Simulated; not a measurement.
# Optical spectrum of Ba2HN, level by level

Aim: to see which settings the spectrum of Ba2HN depends on, and what each costs.

Main program and level: unnamed code; DFT, PBE, plane-wave PAW, default files, scalar-relativistic, independent-particle optical response without local fields.

**1. The starting structure**

The structure is trigonal, space group R-3m (No. 166). The conventional cell has a = 4.026 Å, b = 4.026 Å, c = 20.493 Å, α = 90.00°, β = 90.00°, γ = 120.00°. Ba has 3 N at 2.77 Å and 3 H at 3.01 Å nearest. N has 6 Ba at 2.77 Å nearest. H has 6 Ba at 3.01 Å nearest. Farther neighbours and most contacts between anions are not listed.

**2. Spectrum**

With the density converged, the vertical transitions are summed over the zone.

input.yaml reads:

```yaml
crystal:
  lattice:
    - [2.013, 1.1622060919, 6.831]
    - [-2.013, 1.1622060919, 6.831]
    - [0.0, -2.3244121838, 6.831]
  atoms:
    - { symbol: Ba, position: [0.75996, 0.75996, 0.75996] }
    - { symbol: Ba, position: [0.24004, 0.24004, 0.24004] }
    - { symbol: "N", position: [0.5, 0.5, 0.5] }
    - { symbol: H, position: [0.0, 0.0, 0.0] }
kpoints:
  mp_grid: { grid: [7, 7, 7] }
scf:
  occupations: { method: fixed }
hamiltonian:
  xc: pbe
  pseudopotentials: { kind: paw }
output:
  optics:
    e_range: [0, 20]
    de: 0.05
    sigma: 0.15
    nscf_kmesh: { grid: [8, 8, 8] }
    bands: { spectra_wanted_up_to: 20 }
```

Launch:

```console
$ dft run input.yaml --threads 4 --pin off --max-ram 8192MiB --backend cpu --events-out ev --progress --plain --runs-dir out
```

Numbers of over 12 decimals in the logs are rounded to 6 here.

The program printed:

```text
[...]
Crystal: 4 atoms, lattice volume = 95.888 Å³
Basis set: ecut = 420 eV, 1895 PW (Γ), FFT grids on a1−a3, a2−a3, a3
Bands: 17, of which v1, the nominal top of the filled ones, is band 13 counted from 1 (12 counted from 0)
[...]
Space group: R-3m (ITA 166), of the structure as read, at distance tolerance 4.6e-5 Å
k-points: 44 of 343
[...]
preconditioner: auto → Resta (q_TF=auto, 2.195 Å⁻¹)  ε∞=3.7  [insulator: Δε(μ)=1.212 eV  Ē_g=10.911 eV  n_scr=22 (ndim 8)  ℏωp=17.8 eV  f_vac=0.000  ε∞_Penn≈3.7]
[...]
SCF 1 converged in 10 iterations: F = -12300.989849 eV  dr2 = 4.33e-13
[...]
SCF converged after 10 iterations
Free energy (F): -12300.989849 eV
[...]
Fermi energy:    7.741249 eV
[...]
(head of the table of spectra)
# eps_inf(xx yy zz) = 7.239655 7.239655 7.251082
# eps_inf_bands = all
# eps_inf_summed_bands(xx yy zz) = 7.211792 7.211792 7.222612
# eps_inf_completed(xx yy zz) = 7.239655 7.239655 7.251082
# k_sum = mesh_cells
# eps2_relative_error = 0.0022
# eps_inf_relative_error = 0.0037
# f_sum_n_eff(xx yy zz) = 23.468049 23.468049 23.450694 of n_electrons = 26.000000
# f_sum_n_eff_momentum_only(xx yy zz) = 21.264590 21.264590 21.225445
# n_bands = 57
# n_bands_set_by = photon_energy
# valid_up_to_ev = 21.170429
# evaluated_top_ev = 51.700000
# all_electron_strengths = true
# band_completion = completed
# lanczos_steps = 10
# wanted_up_to_ev = 20.000000
# change_inside_cells = 0.0003 (estimated)
```

Run time: 29 s. Hardware: 4 threads of Intel Xeon Platinum 8488C (Sapphire Rapids), shared host; peak memory 1.4 GiB.

Read-outs, printed or worked out from the files:

| Property | Result |
| --- | --- |
| electronic dielectric constant ε∞, mean over x, y and z (by symmetry where fewer were run) | 7.243 |
| absorption onset, first axis (α over 10⁴ cm⁻¹, or the direct gap if that lies higher) | 1.378 eV |
| main peak of Im epsilon, first axis | 3.088 eV |
| photocurrent from vertical transitions in a film 500 nm thick on a perfect mirror (two passes), AM1.5G, no front reflection, all carriers collected | 32.55 mA/cm² |
| least direct gap on the mesh | 1.378 eV |
| bands summed | 57 |
| spectra valid up to | 21.17 eV |
| program's estimate of the k-sum error in Im epsilon | 0.22 % |
| electrons in the f-sum | 23.47 |

The Im ε has structure finer than the step of the table below, so its rows give means over 1 eV, whole bins alone (the curve runs from 0 to 20 eV). Peaks (eV: height): E ∥ x or y 3.1: 7.30, 4.8: 6.75, 13.7: 3.20, 15.2: 2.66; E ∥ z 2.4: 13.0, 6.8: 5.62, 14.3: 3.55.

The Im ε by photon energy; means over each step:

```
photon energy (eV)  E ∥ x or y  E ∥ z
                 1       0.122  0.133
                 2        4.17   5.23
                 3        6.56   7.08
                 4        5.15   3.09
                 5        5.77   3.72
                 6        4.01   5.30
                 7        3.27   5.16
                 8        2.52   2.47
                 9        1.74   1.29
                10        1.34  0.974
                11       0.525  0.369
                12       0.804  0.531
                13       0.972  0.804
                14        2.62   2.71
                15        2.23   2.13
                16        2.30   2.46
                17        1.93   2.23
                18        1.98   2.16
                19        2.06   2.33
```

**3. Spin-orbit coupling**

Does spin-orbit coupling matter here? It needs spinor wave functions, so it costs several times more.

This step: DFT, PBE, plane-wave PAW, default files, with spin-orbit coupling, independent-particle optical response without local fields.

input.yaml: that of step 2 with these lines changed.

```diff
@@ -16,3 +16,6 @@
   xc: pbe
-  pseudopotentials: { kind: paw }
+  pseudopotentials: { kind: paw_fr }
+magnetization:
+  noncollinear: true
+  spin_orbit: true
 output:
```

The program printed:

```text
[...]
Crystal: 4 atoms, lattice volume = 95.888 Å³
Basis set: ecut = 420 eV, 1895 PW (Γ), FFT grids on a1−a3, a2−a3, a3
Bands: 34, of which v1, the nominal top of the filled ones, is band 26 counted from 1 (25 counted from 0)
[...]
k-points: 44 of 343
[...]
SCF 1 converged in 11 iterations: F = -12310.513708 eV  dr2 = 2.48e-12
[...]
SCF converged after 11 iterations
Magnetization: |M| = 0.0000 μB,  M = (+0.0000, +0.0000, +0.0000) μB
[...]
Free energy (F): -12310.513708 eV
[...]
Fermi energy:    7.753354 eV
[...]
(head of the table of spectra)
# eps_inf(xx yy zz) = 7.248411 7.248411 7.270366
# eps_inf_bands = all
# eps_inf_summed_bands(xx yy zz) = 7.220488 7.220488 7.241817
# eps_inf_completed(xx yy zz) = 7.248411 7.248411 7.270366
# k_sum = mesh_cells
# eps2_relative_error = 0.0017
# eps_inf_relative_error = 0.0037
# f_sum_n_eff(xx yy zz) = 23.467260 23.467260 23.449310 of n_electrons = 26.000000
# f_sum_n_eff_momentum_only(xx yy zz) = 21.231333 21.231333 21.192266
# n_bands = 114
# n_bands_set_by = photon_energy
# valid_up_to_ev = 21.168657
# evaluated_top_ev = 51.650000
# all_electron_strengths = true
# band_completion = completed
# lanczos_steps = 10
# wanted_up_to_ev = 20.000000
# change_inside_cells = 0.0003 (estimated)
```

Elapsed: 3.6 min, on 4 threads; peak memory 4.5 GiB; 14 min of CPU time.

Numbers from this step:

| Quantity | Value |
| --- | --- |
| electronic dielectric constant ε∞, mean over x, y and z (by symmetry where fewer were run) | 7.256 |
| absorption onset, first axis (α over 10⁴ cm⁻¹, or the direct gap if that lies higher) | 1.368 eV |
| main peak of Im epsilon, first axis | 2.389 eV |
| photocurrent from vertical transitions in a film 500 nm thick on a perfect mirror (two passes), AM1.5G, no front reflection, all carriers collected | 32.86 mA/cm² |
| least direct gap on the mesh | 1.368 eV |
| bands summed | 114 |
| program's estimate of the k-sum error in Im epsilon | 0.17 % |

The Im ε, E ∥ x or y has structure finer than the step of the table below, so its rows give means over 0.5 eV, whole bins alone (the curve runs from 0 to 20 eV). Peaks (eV: height): base run 3.10: 7.30, 4.85: 6.75, 13.70: 3.20, 15.15: 2.66; spin-orbit coupling 2.40: 7.26, 4.85: 6.77, 15.60: 2.60.

The runs together, line E ∥ x or y. Table of Im ε, E ∥ x or y by photon energy; means over each step:

```
photon energy (eV)  base run  spin-orbit coupling
               0.5         0                    0
               1.0   0.00976               0.0125
               1.5      1.07                 1.10
               2.0      3.98                 4.03
               2.5      6.89                 6.90
               3.0      6.90                 6.88
               3.5      5.72                 5.68
               4.0      5.10                 5.07
               4.5      5.24                 5.26
               5.0      6.18                 6.17
               5.5      4.87                 4.84
               6.0      4.03                 4.03
               6.5      3.06                 3.06
               7.0      3.29                 3.28
               7.5      3.29                 3.29
               8.0      2.58                 2.58
               8.5      1.76                 1.78
               9.0      1.60                 1.57
               9.5      2.04                 2.02
              10.0      1.27                 1.32
              10.5     0.739                0.752
              11.0     0.461                0.517
              11.5     0.641                0.688
              12.0     0.823                0.892
              12.5     0.700                0.895
              13.0     0.620                 1.99
              13.5      2.59                 2.09
              14.0      2.65                 1.54
              14.5      1.91                 1.80
              15.0      2.32                 2.29
              15.5      2.51                 2.49
              16.0      2.28                 2.13
              16.5      2.11                 2.05
              17.0      1.91                 2.06
              17.5      1.89                 1.92
              18.0      1.97                 1.88
              18.5      2.10                 2.08
              19.0      2.14                 1.85
              19.5      1.75                 1.59
```

ε∞ hardly moves (7.243 to 7.256), the least direct gap goes from 1.38 to 1.37 eV, the onset goes from 1.38 to 1.37 eV and the main peak, at 3.09 eV before, now lies at 2.39 eV (another peak of like height takes the lead), at 7.4 times the base run's time.

**4. Summary of results**

```
electronic dielectric constant ε∞, mean over x, y and z (by symmetry where fewer were run) (independent particles)                                  : 7.24
absorption onset, first axis (α over 10⁴ cm⁻¹, or the direct gap if that lies higher)                                                               : 1.38 eV
main peak of Im epsilon, first axis                                                                                                                 : 3.09 eV
photocurrent from vertical transitions in a film 500 nm thick on a perfect mirror (two passes), AM1.5G, no front reflection, all carriers collected : 32.6 mA/cm²
```

**Reading.** ε∞ changes by under 1 % in “spin-orbit coupling”. Absorption passes 10⁴ cm⁻¹ from the direct gap on, 1.38 eV, in the infrared, so it absorbs across the visible. Excitons and phonon-assisted transitions are missing, and so are local fields; PBE gaps are as a rule too small, which pulls the onset down and ε∞ up. In the base run ε includes the program's bounded estimate of what the bands above those summed add. Spin-orbit coupling is left out of the base run although heavy atoms are present.

[Logs are printed without paths, hosts, clocks, repeated set-up lines and the standing remarks that a program may print on its own settings, such as how far it seeks lower states.]

[Hosts, paths, dates, database ids (printed as entryN), source tags and the programs' standing remarks are cut or masked in the printed files.]
